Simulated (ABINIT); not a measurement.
# Beyond one shot: PbF2 (Fluorocronite)

Wanted: G0W0 and self-consistent gaps of PbF2 (Fluorocronite), with the cost of the cycles.

Program: ABINIT 10.8.3. Level of theory: LDA and many-body steps on it, plane waves. Results are calculated unless marked as measured.

The database entry behind the starting cell differs from later determinations by our own check (0.1 to 0.3 % short, probably kX units), so it need not match the best structure at ambient conditions.

## (1) The structure

It takes space group Fm-3m (No. 225, cubic). The conventional cell has a = 5.927 Å, b = 5.927 Å, c = 5.927 Å, α = 90.00°, β = 90.00°, γ = 90.00°. Pb has 8 F at 2.57 Å nearest. Nearest to F lie 4 Pb at 2.57 Å. Farther neighbours and most contacts between anions are not listed.

The cell and positions come from the Crystallography Open Database and are kept as given unless a step says otherwise. This is not the form that PbF2 usually takes at ambient conditions. Spin-orbit coupling is left out unless a step names it.

## (2) Empty states on the mesh, 4×4×4 mesh, 89 bands

This step: ABINIT 10.8.3; DFT, LDA, plane waves, norm-conserving pseudopotentials.

The sums over transitions need many empty states on a uniform mesh; this step solves for them.

Input file run.abi:

```
acell 3*1.0 Angstrom
rprim 
  -0.000000000000 2.963660000000 2.963660000000
  2.963660000000 0.000000000000 2.963660000000
  2.963660000000 2.963660000000 -0.000000000000
ntypat 2
znucl 82 9
natom 3
typat 1 2 2
xred 
  0.000000000000 0.000000000000 0.000000000000
  0.250000000000 0.250000000000 0.250000000000
  0.750000000000 0.750000000000 0.750000000000
pp_dirpath "pseudos"
pseudos "Pb.upf, F.upf"
ecut 36
ngkpt 4 4 4
nshiftk 1
shiftk 0 0 0
kptopt 1
chksymbreak 0
iscf -2
irdden 1
istwfk *1
nband 89
nbdbuf 8
tolwfr 1e-09
nstep 60
prtvol 0
indata_prefix "in"
outdata_prefix "out"
tmpdata_prefix "tmp"
```

Launch:

```
OMP_NUM_THREADS=1 mpirun -n 4 abinit run.abi > log
```

Numbers of over 12 decimals in the logs are rounded to 6 here.

Output:

```text
.Version 10.8.3 of ABINIT. v10.8.2 released Aug 2026.

 Symmetries : space group Fm -3 m (#225); Bravais cF (face-center cubic)
[... echo of the input left out ...]
== DATASET  1 ==================================================================
-   mpi_nproc: 4, omp_nthreads: 1 (-1 if OMP is not activated)

--- !DatasetInfo
iteration_state: {dtset: 1, }
dimensions: {natom: 3, nkpt: 8, mband: 89, nsppol: 1, nspinor: 1, nspden: 1, mpw: 3695, }
cutoff_energies: {ecut:  36.0, pawecutdg:  -1.0, }
[...]
2.13037    2.13037    2.18554    2.18554    2.18554    2.20635    2.20635    2.20635
   2.23607    2.33485    2.33485    2.39589    2.71076    2.71082    2.71419    2.74644
   2.76554
 prteigrs : prtvol=0 or 1, do not print more k-points.

== END DATASET(S) ==============================================================
================================================================================

 -outvars: echo values of variables after computation  --------
            nband          89
             nkpt           8
          spgroup         225
 [... the other variables as echoed above ...]

 Calculation completed.
```

It took 20 s on 4 MPI ranks of Arm Neoverse V1, shared host; peak memory 0.35 GiB; 80 s of CPU time.

Numbers from this step:

```
gap                                                           : 4.278 eV
k of the valence top                                          : -0.25, 0.5, 0.25
k of the conduction bottom                                    : 0.5, 0.5, 0
least direct gap                                              : 4.434 eV
k points computed                                             : 8
lowest point of the top converged band, above the valence top : 57.7306 eV
```

On this mesh the gap is 4.278 eV.

The density comes from a self-consistent run that is not shown.

## (3) Screening, 4×4×4 mesh, 81 bands, screening to 130.6 eV

The RPA dielectric matrix is built and inverted for each q.

This step: RPA screening on LDA, plane waves, norm-conserving pseudopotentials.

Edit run.abi of step 2 so:

```diff
@@ -21,10 +21,11 @@
 chksymbreak 0
-iscf -2
-irdden 1
 istwfk *1
-nband 89
-nbdbuf 8
-tolwfr 1e-09
-nstep 60
-prtvol 0
+occopt 1
+irdwfk 1
+optdriver 3
+nband 81
+ecuteps 4.8
+inclvkb 2
+awtr 1
+symchi 1
 indata_prefix "in"
```

Output:

```text
.Version 10.8.3 of ABINIT. v10.8.2 released Aug 2026.

 Symmetries : space group Fm -3 m (#225); Bravais cF (face-center cubic)
[... echo of the input left out ...]
== DATASET  1 ==================================================================
-   mpi_nproc: 4, omp_nthreads: 1 (-1 if OMP is not activated)

--- !DatasetInfo
iteration_state: {dtset: 1, }
dimensions: {natom: 3, nkpt: 8, mband: 81, nsppol: 1, nspinor: 1, nspden: 1, mpw: 3695, }
cutoff_energies: {ecut:  36.0, pawecutdg:  -1.0, }
electrons: {nelect:   3.60000000E+01, charge:   0.00000000E+00, occopt:   1.00000000E+00, tsmear:   1.00000000E-02, }

 SCREENING: Calculation of the susceptibility and dielectric matrices

 Based on a program developped by R.W. Godby, V. Olevano, G. Onida, and L. Reining.
 Incorporated in ABINIT by V. Olevano, G.-M. Rignanese, and M. Torrent.
.Using double precision arithmetic ; gwpc =  8

[... cell and pseudopotentials left out ...]
--------------------------------------------------------------------------------

 ==== K-mesh for the wavefunctions ====
 Number of points in the irreducible wedge :     8
[... list of points left out ...]
 Together with 48 symmetry operations and time-reversal symmetry
 yields    64 points in the full Brillouin Zone.

 ==== Q-mesh for the screening function ====
 Number of points in the irreducible wedge :     8
[... list of points left out ...]
 Together with 48 symmetry operations and time-reversal symmetry
 yields    64 points in the full Brillouin Zone.

 setmesh: FFT mesh size selected  =    30x   30x   30
          total number of points  =        27000

 vcoul_init : cutoff-mode = AUXILIARY_FUNCTION
 q-points for optical limit:   1
     1)      0.000010    0.000020    0.000030

- screening: taking advantage of time-reversal symmetry
- Maximum band index for partially occupied states nbvw = 18
- Remaining bands to be divided among processors   nbcw = 63
- Number of bands treated by each node ~15

 Number of electrons calculated from density =   36.0000; Expected =   36.0000
 average of density, n =  0.102469
 r_s =    1.3257
 omega_plasma =   30.8781 [eV]

 calculating chi0 at frequencies [eV] :
  1    0.000000E+00    0.000000E+00
  2    0.000000E+00    3.087813E+01

--------------------------------------------------------------------------------
  q-point number  1        q = ( 0.000000, 0.000000, 0.000000) [r.l.u.]
--------------------------------------------------------------------------------
[... chi0 elements left out ...]
 For q-point:  0.000010 0.000020 0.000030
  dielectric constant =   3.2813
  dielectric constant without local fields =   3.8369

  Average fulfillment of the sum rule on Im[epsilon] for q-point    1 :     53.22  [%]
[... wings left out ...]
  q-point number  2        q = ( 0.250000, 0.000000, 0.000000) [r.l.u.]
--------------------------------------------------------------------------------
[... chi0 elements left out ...]
  Average fulfillment of the sum rule on Im[epsilon] for q-point    2 :     69.40  [%]

 [... 6 further q-points ...]
```

Elapsed: 28 s, on 4 MPI ranks; peak memory 0.91 GiB.

This step gave:

- ε∞ with local fields, on this mesh, along the program's q direction: 3.281
- the same without local fields: 3.837
- plasma frequency: 30.88 eV
- plane waves in the screening matrix: 169

Local fields lower ε∞ by 14 %. On a Γ-centred mesh this coarse the value itself is usually too large, while a short band sum pulls it down.

## (4) G0W0

The self-energy is evaluated for the states that the input lists, and the levels follow from it, in one-shot runs by the linearised quasiparticle equation.

This step: G0W0 on LDA, plane waves, norm-conserving pseudopotentials.

Edit run.abi of step 3 so:

```diff
@@ -24,8 +24,19 @@
 irdwfk 1
-optdriver 3
+optdriver 4
 nband 81
+gwcalctyp 0
+ecutsigx 36
+symsigma 1
+nkptgw 3
+kptgw 
+  -0.2500000000 0.5000000000 0.2500000000
+  0.5000000000 0.5000000000 0.0000000000
+  0.0000000000 0.0000000000 0.0000000000
+bdgw 
+  17 20
+  16 21
+  16 21
 ecuteps 4.8
-inclvkb 2
-awtr 1
-symchi 1
+irdscr 1
+ppmodel 1
 indata_prefix "in"
```

Output:

```text
.Version 10.8.3 of ABINIT. v10.8.2 released Aug 2026.

 Symmetries : space group Fm -3 m (#225); Bravais cF (face-center cubic)
[... echo of the input left out ...]
== DATASET  1 ==================================================================
-   mpi_nproc: 4, omp_nthreads: 1 (-1 if OMP is not activated)

--- !DatasetInfo
iteration_state: {dtset: 1, }
dimensions: {natom: 3, nkpt: 8, mband: 81, nsppol: 1, nspinor: 1, nspden: 1, mpw: 3695, }
cutoff_energies: {ecut:  36.0, pawecutdg:  -1.0, }
electrons: {nelect:   3.60000000E+01, charge:   0.00000000E+00, occopt:   1.00000000E+00, tsmear:   1.00000000E-02, }

 SIGMA: Calculation of the GW corrections

 Based on a program developped by R.W. Godby, V. Olevano, G. Onida, and L. Reining.
 Incorporated in ABINIT by V. Olevano, G.-M. Rignanese, and M. Torrent.
.Using double precision arithmetic ; gwpc =  8

[... cell and pseudopotentials left out ...]
--------------------------------------------------------------------------------

 ==== K-mesh for the wavefunctions ====
 Number of points in the irreducible wedge :     8
[... list of points left out ...]
 Together with 48 symmetry operations and time-reversal symmetry
 yields    64 points in the full Brillouin Zone.

 ==== Q-mesh for screening function ====
 Number of points in the irreducible wedge :     8
[... list of points left out ...]
 Together with 48 symmetry operations and time-reversal symmetry
 yields    64 points in the full Brillouin Zone.

 vcoul_init : cutoff-mode = AUXILIARY_FUNCTION
 q-points for optical limit:   1
     1)      0.000010    0.000020    0.000030
 setmesh: FFT mesh size selected  =    45x   45x   45
          total number of points  =        91125

 Number of electrons calculated from density =   36.0000; Expected =   36.0000
 average of density, n =  0.102469
 r_s =    1.3257
 omega_plasma =   30.8781 [eV]

 === KS Band Gaps ===
  >>>> For spin  1
   Minimum direct gap =   4.4340 [eV], located at k-point      :   0.5000  0.5000  0.0000
   Fundamental gap    =   4.2784 [eV], Top of valence bands at :  -0.2500  0.5000  0.2500
                                       Bottom of conduction at :   0.5000  0.5000  0.0000
 SIGMA fundamental parameters:
 PLASMON POLE MODEL  1
 number of plane-waves for SigmaX                 3695
 number of plane-waves for SigmaC and W            169
 number of plane-waves for wavefunctions          3695
 number of bands                                    81
 number of independent spin polarizations            1
 number of spinorial components                      1
 number of k-points in IBZ                           8
 number of q-points in IBZ                           8
 number of symmetry operations                      48
 number of k-points in BZ                           64
 number of q-points in BZ                           64
 number of frequencies for dSigma/dE                 9
 frequency step for dSigma/dE [eV]                0.25
 number of omega for Sigma on real axis              0
 max omega for Sigma on real axis  [eV]           0.00
 zcut for avoiding poles [eV]                     0.10

 EPSILON^-1 parameters (SCR file):
 dimension of the eps^-1 matrix on file            169
 dimension of the eps^-1 matrix used               169
 number of plane-waves for wavefunctions          3695
 number of bands                                    81
 number of q-points in IBZ                           8
 number of frequencies                               2
 number of real frequencies                          1
 number of imag frequencies                          1

 matrix elements of self-energy operator (all in [eV])

 Perturbative Calculation

--- !SelfEnergy_ee
iteration_state: {dtset: 1, }
kpoint     : [  -0.250,    0.500,    0.250, ]
spin       : 1
KS_gap     :    5.933
QP_gap     :    8.354
Delta_QP_KS:    2.421
data: !SigmaeeData |
     Band     E0 <VxcDFT>   SigX SigC(E0)      Z dSigC/dE  Sig(E)    E-E0       E
       17   1.653 -22.494 -30.093   6.121   0.761  -0.314 -23.619  -1.124   0.529
       18   3.116 -20.598 -25.277   3.630   0.802  -0.246 -21.439  -0.841   2.274
       19   9.049 -13.886  -9.228  -2.797   0.849  -0.178 -12.306   1.579  10.628
       20   9.049 -13.886  -9.228  -2.797   0.849  -0.178 -12.306   1.579  10.628

--- !SelfEnergy_ee
iteration_state: {dtset: 1, }
kpoint     : [   0.500,    0.500,    0.000, ]
spin       : 1
KS_gap     :    4.434
QP_gap     :    6.678
Delta_QP_KS:    2.244
data: !SigmaeeData |
     Band     E0 <VxcDFT>   SigX SigC(E0)      Z dSigC/dE  Sig(E)    E-E0       E
       16   1.590 -22.382 -29.974   6.105   0.759  -0.318 -23.510  -1.128   0.463
       17   1.590 -22.382 -29.974   6.105   0.759  -0.318 -23.510  -1.128   0.463
[...]
--- !SelfEnergy_ee
iteration_state: {dtset: 1, }
kpoint     : [   0.000,    0.000,    0.000, ]
spin       : 1
KS_gap     :    8.582
QP_gap     :   11.424
Delta_QP_KS:    2.843
data: !SigmaeeData |
     Band     E0 <VxcDFT>   SigX SigC(E0)      Z dSigC/dE  Sig(E)    E-E0       E
[...]
19   9.736 -11.871  -6.632  -3.295   0.857  -0.167 -10.205   1.667  11.403
       20   9.736 -11.871  -6.632  -3.295   0.857  -0.167 -10.205   1.667  11.403
       21   9.736 -11.871  -6.632  -3.295   0.857  -0.167 -10.205   1.667  11.403

== END DATASET(S) ==============================================================
================================================================================

 -outvars: echo values of variables after computation  --------
           etotal      0.0000000000E+00
            nband          81
             nkpt           8
          spgroup         225
 [... the other variables as echoed above ...]

 Calculation completed.
```

The job ended after 10 s (4 MPI ranks; peak memory 0.92 GiB; 41 s of CPU time).

This step gave:

- G0W0 gap on the points computed: 6.497 eV
- starting gap on the mesh: 4.278 eV
- k of the valence top: -0.25, 0.5, 0.25
- k of the conduction bottom: 0.5, 0.5, 0
- Z at the valence top: 0.802
- Z at the conduction bottom: 0.862
- least direct G0W0 gap on the computed points: 6.678 eV

The gap on the mesh goes from 4.28 eV to 6.50 eV, a correction of +2.22 eV.

## (5) evGW0, cycle 1

This step: evGW0 on LDA, plane waves, norm-conserving pseudopotentials.

Edit run.abi of step 4 so:

```diff
@@ -26,14 +26,24 @@
 nband 81
-gwcalctyp 0
+gwcalctyp 10
 ecutsigx 36
 symsigma 1
-nkptgw 3
+nkptgw 8
 kptgw 
+  0.0000000000 0.0000000000 0.0000000000
+  0.2500000000 0.0000000000 0.0000000000
+  0.5000000000 0.0000000000 0.0000000000
+  0.2500000000 0.2500000000 0.0000000000
+  0.5000000000 0.2500000000 0.0000000000
+  -0.2500000000 0.2500000000 0.0000000000
+  0.5000000000 0.5000000000 0.0000000000
   -0.2500000000 0.5000000000 0.2500000000
-  0.5000000000 0.5000000000 0.0000000000
-  0.0000000000 0.0000000000 0.0000000000
 bdgw 
-  17 20
-  16 21
-  16 21
+  12 22
+  12 22
+  12 22
+  12 22
+  12 22
+  12 22
+  12 22
+  12 22
 ecuteps 4.8
```

Output:

```text
.Version 10.8.3 of ABINIT. v10.8.2 released Aug 2026.

 Symmetries : space group Fm -3 m (#225); Bravais cF (face-center cubic)
[... echo of the input left out ...]
== DATASET  1 ==================================================================
-   mpi_nproc: 4, omp_nthreads: 1 (-1 if OMP is not activated)

--- !DatasetInfo
iteration_state: {dtset: 1, }
dimensions: {natom: 3, nkpt: 8, mband: 81, nsppol: 1, nspinor: 1, nspden: 1, mpw: 3695, }
cutoff_energies: {ecut:  36.0, pawecutdg:  -1.0, }
electrons: {nelect:   3.60000000E+01, charge:   0.00000000E+00, occopt:   1.00000000E+00, tsmear:   1.00000000E-02, }

 SIGMA: Calculation of the GW corrections

 Based on a program developped by R.W. Godby, V. Olevano, G. Onida, and L. Reining.
 Incorporated in ABINIT by V. Olevano, G.-M. Rignanese, and M. Torrent.
.Using double precision arithmetic ; gwpc =  8

[... cell and pseudopotentials left out ...]
--------------------------------------------------------------------------------

 ==== K-mesh for the wavefunctions ====
 Number of points in the irreducible wedge :     8
[... list of points left out ...]
 Together with 48 symmetry operations and time-reversal symmetry
 yields    64 points in the full Brillouin Zone.

 ==== Q-mesh for screening function ====
 Number of points in the irreducible wedge :     8
[... list of points left out ...]
 Together with 48 symmetry operations and time-reversal symmetry
 yields    64 points in the full Brillouin Zone.

 vcoul_init : cutoff-mode = AUXILIARY_FUNCTION
 q-points for optical limit:   1
     1)      0.000010    0.000020    0.000030
 setmesh: FFT mesh size selected  =    45x   45x   45
          total number of points  =        91125

 Number of electrons calculated from density =   36.0000; Expected =   36.0000
[...]
--- !SelfEnergy_ee
iteration_state: {dtset: 1, }
kpoint     : [  -0.250,    0.500,    0.250, ]
spin       : 1
KS_gap     :    5.933
QP_gap     :    8.354
Delta_QP_KS:    2.421
data: !SigmaeeData |
     Band     E_DFT   <VxcDFT>   E(N-1)  <Hhartree>   SigX  SigC[E(N-1)]    Z     dSigC/dE  Sig[E(N)]  DeltaE  E(N)_pert E(N)_diago
[...]
21    10.424   -14.516    10.424    24.940    -9.779    -2.797     0.839    -0.191   -12.887     1.628    12.052    12.364
       22    12.993    -9.124    12.993    22.117    -3.964    -3.658     0.866    -0.154    -7.823     1.301    14.294    14.495

 New Fermi energy :        2.031932E-01 Ha ,    5.529169E+00 eV

 === QP Band Gaps ===
  >>>> For spin  1
   Minimum direct gap =   7.1073 [eV], located at k-point      :   0.5000  0.5000  0.0000
   Fundamental gap    =   6.9242 [eV], Top of valence bands at :  -0.2500  0.5000  0.2500
                                       Bottom of conduction at :   0.5000  0.5000  0.0000

 writing QP data on file : out_QPS

 Convergence of QP corrections
 >>>>> For spin  1 <<<<<
.  kptgw no:  1; Maximum DeltaE = (     NaN     NaN) for band index:  8
.  kptgw no:  2; Maximum DeltaE = (   1.667  -0.000) for band index: 10
.  kptgw no:  3; Maximum DeltaE = (   1.747   0.002) for band index:  9
.  kptgw no:  4; Maximum DeltaE = (   1.852  -0.000) for band index:  9
.  kptgw no:  5; Maximum DeltaE = (   1.778   0.000) for band index: 10
.  kptgw no:  6; Maximum DeltaE = (   1.863  -0.001) for band index: 10
.  kptgw no:  7; Maximum DeltaE = (   1.687   0.000) for band index:  9
.  kptgw no:  8; Maximum DeltaE = (   1.887  -0.001) for band index: 10

== END DATASET(S) ==============================================================
================================================================================

 -outvars: echo values of variables after computation  --------
           etotal      0.0000000000E+00
            nband          81
             nkpt           8
          spgroup         225
 [... the other variables as echoed above ...]

 Calculation completed.
```

Wall time 70 s (4 MPI ranks); peak memory 1.3 GiB; 4.6 min of CPU time.

Numbers from this step:

```yaml
quasiparticle_gap_on_the_mesh: 6.924 eV
gap_of_the_density_functional_on_the_mesh: 4.278 eV
k_of_the_valence_top: -0.25, 0.5, 0.25
k_of_the_conduction_bottom: 0.5, 0.5, 0
z_at_the_valence_top: 0.802
z_at_the_conduction_bottom: 0.862
least_direct_quasiparticle_gap_on_the_computed_points: 7.107 eV
```

Against G0W0 in ABINIT (4×4×4 mesh, 81 bands, screening to 130.6 eV, Godby-Needs plasmon pole), the gap moves by +0.427 eV. This first cycle still uses the starting levels; it takes the full correction, at all points of the mesh, and its linearised value is 6.497 eV.

## (6) evGW0, cycle 2

The corrected levels of the last cycle go back in.

Edit run.abi of step 5 so:

```diff
@@ -51,2 +51,3 @@
 ppmodel 1
+irdqps 1
 indata_prefix "in"
```

Output:

```text
.Version 10.8.3 of ABINIT. v10.8.2 released Aug 2026.

 Symmetries : space group Fm -3 m (#225); Bravais cF (face-center cubic)
[... echo of the input left out ...]
== DATASET  1 ==================================================================
-   mpi_nproc: 4, omp_nthreads: 1 (-1 if OMP is not activated)

--- !DatasetInfo
iteration_state: {dtset: 1, }
dimensions: {natom: 3, nkpt: 8, mband: 81, nsppol: 1, nspinor: 1, nspden: 1, mpw: 3695, }
cutoff_energies: {ecut:  36.0, pawecutdg:  -1.0, }
[...]
.  kptgw no:  3; Maximum DeltaE = (  -0.133   0.000) for band index: 10
[...]
.  kptgw no:  7; Maximum DeltaE = (  -0.157   0.000) for band index: 10
.  kptgw no:  8; Maximum DeltaE = (  -0.197  -0.003) for band index: 10

== END DATASET(S) ==============================================================
================================================================================

 -outvars: echo values of variables after computation  --------
           etotal      0.0000000000E+00
            nband          81
             nkpt           8
          spgroup         225
 [... the other variables as echoed above ...]

 Calculation completed.
```

Wall time 70 s (4 MPI ranks); peak memory 1.3 GiB.

Numbers from this step:

```yaml
quasiparticle_gap_on_the_mesh: 6.788 eV
gap_of_the_density_functional_on_the_mesh: 4.278 eV
k_of_the_valence_top: -0.25, 0.5, 0.25
k_of_the_conduction_bottom: 0.5, 0.5, 0
least_direct_quasiparticle_gap_on_the_computed_points: 6.964 eV
```

Against the cycle before, the gap moves by −0.136 eV.

(Part 1 of 3 ends here.)

[Paths, hosts, dates, memory and timing lines, banners, echoed tables and standing remarks are left out of the program output.]

[Logs are printed without paths, hosts, clocks, repeated set-up lines and the standing remarks that a program may print on its own settings, such as how far it seeks lower states.]

[Runs of the session that timed out or met a known fault of the program may be left out.]

[Hosts, paths, dates, database ids (printed as entryN), source tags and the programs' standing remarks are cut or masked in the printed files.]

[G0W0 gaps are taken among the corrected bands and points alone; a level outside them can change the order at an edge.]

[Where the unnamed code stands beside ABINIT at settings called matched, ABINIT's density can come from a denser mesh and the files from another edition; pairs whose starting gaps differed by over 0.03 eV were left out, so agreement reads better than it is.]
